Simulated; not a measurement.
# CoTe: parallel and opposed starts, part 2 of 2

A self-consistent run ends on one state, which hangs on the start. Several orders of CoTe are therefore started and their energies compared.

Plane-wave spin-polarised DFT; first run at LDA with U = 4.55 eV on Co d; each input names its own settings.

So far, largest site moment (μB): step 2 (order 1, typed as ferro ++) 1.41; step 3 (start 2: antiferro q=(0,1/2,0) +−−+) 1.47; step 4 (start 3: antiferro q=(0,1/2,0) +−+−) 1.47.

The database entry behind the starting cell differs from later determinations by our own check (0.1 to 0.3 % short, probably kX units), so it need not match the best structure at ambient conditions.

**5. Order 4, typed as antiferro +−**

Level of this step: LDA with U = 4.55 eV on Co d; plane-wave spin-polarised DFT, collinear, default PAW files, self-consistent single point.

The density is converged from the given moments; the state reached depends on that start.

The shells start from the occupation matrices of the lowest run so far, in the hope that the orders share one orbital state.

File input.yaml:

```yaml
crystal:
  lattice:
    - [3.886, 0.0, 0.0]
    - [-1.943, 3.3653747191, 0.0]
    - [0.0, 0.0, 5.36]
  atoms:
    - { symbol: Co, position: [0.0, 0.0, 0.0], spin: 3.0 }
    - { symbol: Co, position: [0.0, 0.0, 0.5], spin: -3.0 }
    - { symbol: Te, position: [0.3333333333, 0.6666666667, 0.25] }
    - { symbol: Te, position: [0.6666666667, 0.3333333333, 0.75] }
magnetization:
  spin_polarized: true
kpoints:
  mp_grid: { grid: [10, 10, 6] }
hamiltonian:
  xc: lda
  hubbard:
    occupation_matrices:
      a0_more:
        matrix:
          - [0.9524, 0.0, 0.0, 0.0, 0.0]
          - [0.0, 0.9391, 0.0, 0.0, -0.0305]
          - [0.0, 0.0, 0.9391, -0.0305, 0.0]
          - [0.0, 0.0, -0.0305, 0.9415, 0.0]
          - [0.0, -0.0305, 0.0, 0.0, 0.9415]
      a0_less:
        matrix:
          - [0.948, 0.0, 0.0, 0.0, 0.0]
          - [0.0, 0.4568, 0.0, 0.0, -0.3541]
          - [0.0, 0.0, 0.4568, -0.3541, 0.0]
          - [0.0, 0.0, -0.3541, 0.7118, 0.0]
          - [0.0, -0.3541, 0.0, 0.0, 0.7118]
      a1_more:
        matrix:
          - [0.9524, 0.0, 0.0, 0.0, 0.0]
          - [0.0, 0.9391, 0.0, 0.0, 0.0305]
          - [0.0, 0.0, 0.9391, 0.0305, 0.0]
          - [0.0, 0.0, 0.0305, 0.9415, 0.0]
          - [0.0, 0.0305, 0.0, 0.0, 0.9415]
      a1_less:
        matrix:
          - [0.948, 0.0, 0.0, 0.0, 0.0]
          - [0.0, 0.4568, 0.0, 0.0, 0.3541]
          - [0.0, 0.0, 0.4568, 0.3541, 0.0]
          - [0.0, 0.0, 0.3541, 0.7118, 0.0]
          - [0.0, 0.3541, 0.0, 0.0, 0.7118]
    sites:
      - { site: 0, l: d, u_eff: 4.55, starting_ns: [{ spin: up, occupation_matrix: a0_more }, { spin: down, occupation_matrix: a0_less }] }
      - { site: 1, l: d, u_eff: 4.55, starting_ns: [{ spin: up, occupation_matrix: a1_less }, { spin: down, occupation_matrix: a1_more }] }
scf:
  occupations: { method: fermi_dirac, width: 0.05 }
  lower_state_search: "off"
checkpoint:
  write: ground.run
  compress: false
  write_wavefunctions: false
  write_every: 100000
```

The run is started by

```console
$ dft run input.yaml --threads 2 --pin off --max-ram 5120MiB --backend cpu --events-out ev --progress --plain --runs-dir out
```

Numbers of over 12 decimals in the logs are rounded to 6 here.

Log:

```text
[...]
Crystal: 4 atoms, lattice volume = 70.097 Å³
Basis set: ecut = 420 eV, 1397 PW (Γ)
Bands: 44, of which v1, the nominal top of the filled ones, is band 33 counted from 1 (32 counted from 0)
Symmetry: 12 space group operations
[...]
k-points: 72 of 600
[...]
Starting moments: Σ|m| = 6 μB on 2 of 4 sites
[...]
Free energy (F): -23774.916488 eV
[...]
Internal energy: -23774.892446 eV  (E = F + TS)
E sigma→0 (E₀):  -23774.904467 eV
Entropy (-TS):   -0.024042 eV (-6.010 meV/atom)
Fermi energy:    14.971694 eV
[...]
--- Specified on-site occupations, and those of the state reported ---
  electrons in the specified blocks: 15.9976 specified, 16.0308 found
[...]
Occupation matrices written to <dir>
[key lines of the parts left out:]
SCF converged after 17 iterations
Magnetization: 0.0000 μB (33.0000 up, 33.0000 down)
```

Run time: 31 s. Hardware: 2 threads of Arm Neoverse N1, shared host; peak memory 0.66 GiB; 62 s of CPU time.

The run ends antiferromagnetic, with moments up to 1.41 μB, 123 meV an atom above the first run in free energy.

**6. Order 5, typed as antiferro q=(0,1/2,1/2) +−+−**

The shells start from the occupation matrices of the lowest run so far, in the hope that the orders share one orbital state.

This order needs a doubled cell of 8 atoms.

input.yaml, as its differences from that of step 5:

```diff
@@ -3,9 +3,13 @@
     - [3.886, 0.0, 0.0]
-    - [-1.943, 3.3653747191, 0.0]
-    - [0.0, 0.0, 5.36]
+    - [-3.886, 6.7307494382, 0.0]
+    - [-1.943, 3.3653747191, 5.36]
   atoms:
     - { symbol: Co, position: [0.0, 0.0, 0.0], spin: 3.0 }
-    - { symbol: Co, position: [0.0, 0.0, 0.5], spin: -3.0 }
-    - { symbol: Te, position: [0.3333333333, 0.6666666667, 0.25] }
-    - { symbol: Te, position: [0.6666666667, 0.3333333333, 0.75] }
+    - { symbol: Co, position: [0.0, 0.5, 0.0], spin: -3.0 }
+    - { symbol: Co, position: [0.0, 0.75, 0.5], spin: 3.0 }
+    - { symbol: Co, position: [0.0, 0.25, 0.5], spin: -3.0 }
+    - { symbol: Te, position: [0.3333333333, 0.2083333333, 0.25] }
+    - { symbol: Te, position: [0.3333333333, 0.7083333333, 0.25] }
+    - { symbol: Te, position: [0.6666666667, 0.7916666666, 0.75] }
+    - { symbol: Te, position: [0.6666666667, 0.2916666666, 0.75] }
 magnetization:
@@ -13,3 +17,3 @@
 kpoints:
-  mp_grid: { grid: [10, 10, 6] }
+  mp_grid: { grid: [9, 9, 9] }
 hamiltonian:
@@ -48,3 +52,5 @@
       - { site: 0, l: d, u_eff: 4.55, starting_ns: [{ spin: up, occupation_matrix: a0_more }, { spin: down, occupation_matrix: a0_less }] }
-      - { site: 1, l: d, u_eff: 4.55, starting_ns: [{ spin: up, occupation_matrix: a1_less }, { spin: down, occupation_matrix: a1_more }] }
+      - { site: 1, l: d, u_eff: 4.55, starting_ns: [{ spin: up, occupation_matrix: a0_less }, { spin: down, occupation_matrix: a0_more }] }
+      - { site: 2, l: d, u_eff: 4.55, starting_ns: [{ spin: up, occupation_matrix: a1_more }, { spin: down, occupation_matrix: a1_less }] }
+      - { site: 3, l: d, u_eff: 4.55, starting_ns: [{ spin: up, occupation_matrix: a1_less }, { spin: down, occupation_matrix: a1_more }] }
 scf:
```

Log:

```text
[...]
Crystal: 8 atoms, lattice volume = 140.195 Å³
Basis set: ecut = 420 eV, 2745 PW (Γ)
Bands: 87, of which v1, the nominal top of the filled ones, is band 66 counted from 1 (65 counted from 0)
Symmetry: 4 space group operations
[...]
k-points: 125 of 729 (time reversal used)
[...]
Starting moments: Σ|m| = 12 μB on 4 of 8 sites
[...]
Free energy (F): -47550.492236 eV
[...]
Internal energy: -47550.470994 eV  (E = F + TS)
E sigma→0 (E₀):  -47550.481615 eV
Entropy (-TS):   -0.021242 eV (-2.655 meV/atom)
Fermi energy:    15.021125 eV
[...]
--- Specified on-site occupations, and those of the state reported ---
  electrons in the specified blocks: 31.9952 specified, 32.0008 found
[...]
Occupation matrices written to <dir>
[key lines of the parts left out:]
SCF converged after 18 iterations
Magnetization: 0.0000 μB (66.0000 up, 66.0000 down)
```

Wall time 4.7 min (2 threads); peak memory 2.1 GiB; 9.4 min of CPU time.

The run ends antiferromagnetic, with moments up to 1.46 μB, 40.1 meV an atom above the first run in free energy.

**7. Order 6, typed as antiferro q=(0,0,1/2) +−+−**

To compare like with like, the orbital state of the lowest run so far is carried over.

The cell is doubled to 8 atoms to hold this order.

This run holds the same structure in another cell (b 7.772 → 3.886 Å, c 6.620 → 10.720 Å, α 54.1 → 90.0°, β 107.1 → 90.0°).

input.yaml, the sections that differ from step 6:

```yaml
crystal:
  lattice:
    - [3.886, 0.0, 0.0]
    - [-1.943, 3.3653747191, 0.0]
    - [0.0, 0.0, 10.72]
  atoms:
    - { symbol: Co, position: [0.0, 0.0, 0.0], spin: 3.0 }
    - { symbol: Co, position: [0.0, 0.0, 0.5], spin: -3.0 }
    - { symbol: Co, position: [0.0, 0.0, 0.25], spin: 3.0 }
    - { symbol: Co, position: [0.0, 0.0, 0.75], spin: -3.0 }
    - { symbol: Te, position: [0.3333333333, 0.6666666667, 0.125] }
    - { symbol: Te, position: [0.3333333333, 0.6666666667, 0.625] }
    - { symbol: Te, position: [0.6666666667, 0.3333333333, 0.375] }
    - { symbol: Te, position: [0.6666666667, 0.3333333333, 0.875] }
kpoints:
  mp_grid: { grid: [10, 10, 3] }
# magnetization, hamiltonian, scf, checkpoint: as in step 6
```

Log:

```text
[...]
Crystal: 8 atoms, lattice volume = 140.195 Å³
Basis set: ecut = 420 eV, 2783 PW (Γ)
Bands: 87, of which v1, the nominal top of the filled ones, is band 66 counted from 1 (65 counted from 0)
Symmetry: 12 space group operations
[...]
k-points: 28 of 300 (time reversal used)
[...]
Starting moments: Σ|m| = 12 μB on 4 of 8 sites
[...]
Free energy (F): -47550.359200 eV
[...]
Internal energy: -47550.336452 eV  (E = F + TS)
E sigma→0 (E₀):  -47550.347826 eV
Entropy (-TS):   -0.022748 eV (-2.844 meV/atom)
Fermi energy:    15.245040 eV
[...]
--- Specified on-site occupations, and those of the state reported ---
  electrons in the specified blocks: 31.9952 specified, 31.9983 found
[...]
Occupation matrices written to <dir>
[key lines of the parts left out:]
SCF converged after 16 iterations
Magnetization: 0.0000 μB (66.0000 up, 66.0000 down)
```

It took 53 s on 2 threads; peak memory 0.79 GiB.

The run ends antiferromagnetic, with moments up to 1.41 μB, 56.8 meV an atom above the first run in free energy.

**8. Ranking**

Lowest of the starts tried; no proof of the ground state. Ranking, by row:

```csv
typed order,final state,order kept,energy over the lowest (meV an atom),energy (meV a magnetic atom),largest moment (μB),net moment (μB a cell),atoms
ferro ++,ferromagnetic,yes,0,0,1.409,2.312,4
"antiferro q=(0,1/2,0) +--+",antiferromagnetic,yes,21.19,42.37,1.469,0,8
"antiferro q=(0,1/2,1/2) +-+-",antiferromagnetic,yes,40.13,80.27,1.464,0,8
"antiferro q=(0,0,1/2) +-+-",antiferromagnetic,yes,56.76,113.5,1.415,0,8
"antiferro q=(0,1/2,0) +-+-",antiferromagnetic,yes,78.23,156.5,1.473,0,8
antiferro +-,antiferromagnetic,yes,122.5,245.1,1.406,0,4
```

**9. Outcome**

| Item | Value |
| --- | --- |
| lowest state found | ferromagnetic (typed ferro ++) |
| largest site moment in that state | 1.41 μB |
| net moment a cell in that state | 2.31 μB |
| next state | antiferromagnetic, 42.4 meV a magnetic atom higher |

In words: Of the runs that finished, the ferromagnetic state from the start «ferro ++» lies lowest, with moments up to 1.41 μB, 42 meV a magnetic atom below the next, an antiferromagnetic state. The moments on Co change by no more than 5 % between the orders, so they keep their size.

What this leaves open: The k meshes of the cells are not all equivalent, which blurs small differences. Only free energies at a smearing of 0.05 eV are compared; with states at the Fermi level the differences shift at zero width. Only 6 distinct end states were reached, which is no proof of the ground state: further patterns and wavevectors are not in the ranking. The cell is a database entry; whether it is the phase that this substance takes at low temperature was not checked, so the results belong to this structure alone. This state has no gap, for one spin at least. Whether the real crystal is a metal was not checked: correlation or a distortion that this level or cell lacks can open a gap in such compounds, and a U can create order in a metal.

[Logs and program files are shortened in this print: banners, set-up blocks, solver, clock and traceback lines can be left out without a mark of their own.]

[Logs are printed without paths, hosts, clocks, repeated set-up lines and the standing remarks that a program may print on its own settings, such as how far it seeks lower states.]

[Hosts, paths, dates, database ids (printed as entryN), source tags and the programs' standing remarks are cut or masked in the printed files.]

[Where a cell is said to come from a database of computed structures, the database is the Materials Project.]
